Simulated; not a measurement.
# ZrTiO4 (P2_12_12): bands and screening cutoff converge together, part 2 of 2

Can the band sum of G0W0 be converged at a fixed screening cutoff? A test on ZrTiO4 (P2_12_12).

G0W0 on LDA, plane waves, PAW; PAW set soft_1. Known limits of the many-body steps: not at the basis limit; no spin-orbit coupling; coarse k mesh.

So far. Step 6 (109 empty bands, screening to 150 eV): The G0W0 gap on the mesh is 4.476 eV.

## (7) 570 empty bands, screening to 150 eV

input.yaml

```yaml
crystal:
  lattice:
    - [4.74274337, 0.0, 0.0]
    - [0.0, 5.10380047, 0.0]
    - [0.0, 0.0, 5.65073233]
  atoms:
    - { symbol: Zr, position: [0.0, 0.5, 0.42203222] }
    - { symbol: Zr, position: [0.5, 0.0, 0.57796778] }
    - { symbol: Ti, position: [0.0, 0.0, 0.07107427] }
    - { symbol: Ti, position: [0.5, 0.5, 0.92892573] }
    - { symbol: O, position: [0.73671485, 0.17688986, 0.87517424] }
    - { symbol: O, position: [0.76328515, 0.67688986, 0.12482576] }
    - { symbol: O, position: [0.23671485, 0.32311014, 0.12482576] }
    - { symbol: O, position: [0.26328515, 0.82311014, 0.87517424] }
    - { symbol: O, position: [0.28320287, 0.33981253, 0.64871139] }
    - { symbol: O, position: [0.21679713, 0.83981253, 0.35128861] }
    - { symbol: O, position: [0.78320287, 0.16018747, 0.35128861] }
    - { symbol: O, position: [0.71679713, 0.66018747, 0.64871139] }
kpoints:
  mp_grid: { grid: [2, 2, 2] }
hamiltonian:
  xc: lda
  pseudopotentials: { kind: paw, paw: { folder: soft_1 }, xc_functional: pbe }
scf:
  occupations: { method: fixed }
gw:
  n_empty_bands: 570
  ecut_chi: 150
  qp_bands: [v4, c4]
  qp_kpoints: band_edges
  screening: { model: contour_deformation }
```

The run is started by

```
$ dft run input.yaml --threads 2 --pin off --max-ram 92160MiB --backend cuda --events-out ev --progress --plain --runs-dir out --devices 1 --max-vram 13GiB
```

Numbers of over 12 decimals in the logs are rounded to 6 here.

The log of the run:

```text
GPUs: using 1 of 1 available (devices: 1).
[...]
GPU FFT provider: cuFFT
GPU libraries: cuBLAS 13.8.2, cuFFT 12.4.0, cuSOLVER 12.3.4
Crystal: 12 atoms, lattice volume = 136.782 Å³
Basis set: ecut = 420 eV, 2673 PW (Γ)
Bands: 60, of which v1, the nominal top of the filled ones, is band 48 counted from 1 (47 counted from 0)
Symmetry: 4 space group operations
[...]
k-points: 8
[...]
0    52     12.1843   -14.4348    -7.3742   -23.2319  0.6954    13.6751    13.6073  root
[...]
7    49     11.7864   -13.7080    -7.3820   -22.5345  0.7066    13.2922    13.2308  root
     7    50     11.7864   -13.7080    -7.3820   -22.5345  0.7066    13.2922    13.2308  root
     7    51     11.8253   -13.6414    -7.1452   -22.2203  0.7125    13.3150    13.2590  root
     7    52     11.8253   -13.6414    -7.1452   -22.2203  0.7125    13.3150    13.2590  root
[key lines of the parts left out:]
SCF converged after 10 iterations
Free energy (F): -17516.866995 eV
Fermi energy:    8.631895 eV
```

It took 19 s on 1 × NVIDIA H100 80GB HBM3 (shared by 6 runs) with 2 threads of AMD EPYC 7R13 (Zen 3), shared host; peak memory 1.7 GiB.

The G0W0 gap on the mesh is 4.417 eV.

## (8) 1013 empty bands, screening to 220 eV

input.yaml, as its differences from that of step 7:

```diff
@@ -26,4 +26,4 @@
 gw:
-  n_empty_bands: 570
-  ecut_chi: 150
+  n_empty_bands: 1013
+  ecut_chi: 220
   qp_bands: [v4, c4]
```

The log of the run:

```text
GPUs: using 1 of 1 available (devices: 1).
[...]
GPU FFT provider: cuFFT
GPU libraries: cuBLAS 13.8.2, cuFFT 12.4.0, cuSOLVER 12.3.4
Crystal: 12 atoms, lattice volume = 136.782 Å³
Basis set: ecut = 420 eV, 2673 PW (Γ)
Bands: 60, of which v1, the nominal top of the filled ones, is band 48 counted from 1 (47 counted from 0)
Symmetry: 4 space group operations
[...]
k-points: 8
[...]
0    52     12.1843   -14.4348    -7.5033   -23.2319  0.6928    13.5319    13.4782  root
[...]
7    49     11.7864   -13.7080    -7.5068   -22.5345  0.7042    13.1556    13.1060  root
     7    50     11.7864   -13.7080    -7.5068   -22.5345  0.7042    13.1556    13.1060  root
     7    51     11.8253   -13.6414    -7.2688   -22.2203  0.7101    13.1807    13.1355  root
     7    52     11.8253   -13.6414    -7.2688   -22.2203  0.7101    13.1807    13.1355  root
[key lines of the parts left out:]
SCF converged after 10 iterations
Free energy (F): -17516.866995 eV
Fermi energy:    8.631895 eV
```

Run time: 28 s. Hardware: 1 × NVIDIA H100 80GB HBM3 (shared by 6 runs) with 2 threads; peak memory 2.8 GiB.

The G0W0 gap on the mesh is 4.449 eV.

## (9) 310 empty bands, screening to 300 eV

input.yaml, as its differences from that of step 8:

```diff
@@ -26,4 +26,4 @@
 gw:
-  n_empty_bands: 1013
-  ecut_chi: 220
+  n_empty_bands: 310
+  ecut_chi: 300
   qp_bands: [v4, c4]
```

The log of the run:

```text
GPUs: using 1 of 1 available (devices: 1).
[...]
GPU FFT provider: cuFFT
GPU libraries: cuBLAS 13.8.2, cuFFT 12.4.0, cuSOLVER 12.3.4
Crystal: 12 atoms, lattice volume = 136.782 Å³
Basis set: ecut = 420 eV, 2673 PW (Γ)
Bands: 60, of which v1, the nominal top of the filled ones, is band 48 counted from 1 (47 counted from 0)
Symmetry: 4 space group operations
[...]
k-points: 8
[...]
0    52     12.1843   -14.4348    -7.2014   -23.2319  0.6912    13.8751    13.7801  root
[...]
7    49     11.7864   -13.7080    -7.2049   -22.5345  0.7029    13.4925    13.4080  root
     7    50     11.7864   -13.7080    -7.2049   -22.5345  0.7029    13.4925    13.4080  root
     7    51     11.8253   -13.6414    -6.9651   -22.2203  0.7089    13.5160    13.4391  root
     7    52     11.8253   -13.6414    -6.9651   -22.2203  0.7089    13.5160    13.4391  root
[key lines of the parts left out:]
SCF converged after 10 iterations
Free energy (F): -17516.866995 eV
Fermi energy:    8.631895 eV
```

The job ended after 18 s (1 × NVIDIA H100 80GB HBM3 (shared by 6 runs) with 2 threads; peak memory 3.8 GiB).

The G0W0 gap on the mesh is 4.424 eV.

## (10) The grid

Start LDA, 2×2×2 mesh. Times are wall times on 1 × NVIDIA H100 80GB HBM3 (shared by 6 runs) with 2 threads of AMD EPYC 7R13 (Zen 3), shared host, good to a factor of about two.

| cutoff (eV) | plane waves at q = 0 | bands summed | gap (eV) | Σc valence (eV) | Σc conduction (eV) | time |
| --- | --- | --- | --- | --- | --- | --- |
| 50 | 111 | 157 | 4.655 | 4.93 | -6.82 | 11 s |
| 50 | 111 | 618 | 4.579 | 4.69 | -7.14 | 22 s |
| 100 | 303 | 358 | 4.425 | 4.71 | -7.27 | 16 s |
| 100 | 303 | 1661 | 4.386 | 4.54 | -7.48 | 69 s |
| 150 | 565 | 157 | 4.476 | 5.06 | -6.87 | 13 s |
| 150 | 565 | 618 | 4.417 | 4.52 | -7.47 | 19 s |
| 220 | 1019 | 1061 | 4.449 | 4.37 | -7.59 | 28 s |
| 300 | 1621 | 358 | 4.424 | 4.70 | -7.28 | 18 s |

## (11) Summary of results

```json
{
  "157 bands, 50 eV": "4.655 eV",
  "618 bands, 50 eV": "4.579 eV",
  "358 bands, 100 eV": "4.425 eV",
  "1661 bands, 100 eV": "4.386 eV",
  "157 bands, 150 eV": "4.476 eV",
  "618 bands, 150 eV": "4.417 eV",
  "1061 bands, 220 eV": "4.449 eV",
  "358 bands, 300 eV": "4.424 eV",
  "mesh and start": "2×2×2, LDA"
}
```

At 50 eV, going from 157 to 618 bands moves the gap by −0.08 eV. At 100 eV, going from 358 to 1661 bands moves the gap by −0.04 eV. At 150 eV, going from 157 to 618 bands moves the gap by −0.06 eV. At 157 bands, raising the cutoff from 50 to 150 eV moves it by −0.18 eV. At 618 bands, raising the cutoff from 50 to 150 eV moves it by −0.16 eV. At 358 bands, raising the cutoff from 100 to 300 eV moves it by −0.001 eV. Gaps are over the mesh's points; an edge off the mesh would be missed. A low cutoff hides what high bands add, so a band series at one cutoff can look settled before the gap is. The 2×2×2 mesh is coarse for this cell (its supercell is 9 Å along the shortest edge). The RPA ε∞ on it, from the LDA start, is 5.80, 6.43 and 6.62; such meshes misread the long-range screening, most where the gap is narrow. The many-body steps are scalar-relativistic: spin-orbit coupling is not in them.

[Paths, hosts, dates, memory and timing lines, banners, echoed tables and standing remarks are left out of the program output.]

[Logs are printed without paths, hosts, clocks, repeated set-up lines and the standing remarks that a program may print on its own settings, such as how far it seeks lower states.]

[Runs of the session that timed out or met a known fault of the program may be left out.]

[Cells called generated may have been cut or substituted from an entry of the Crystallography Open Database or the Materials Project.]

[Hosts, paths, dates, database ids (printed as entryN), source tags and the programs' standing remarks are cut or masked in the printed files.]
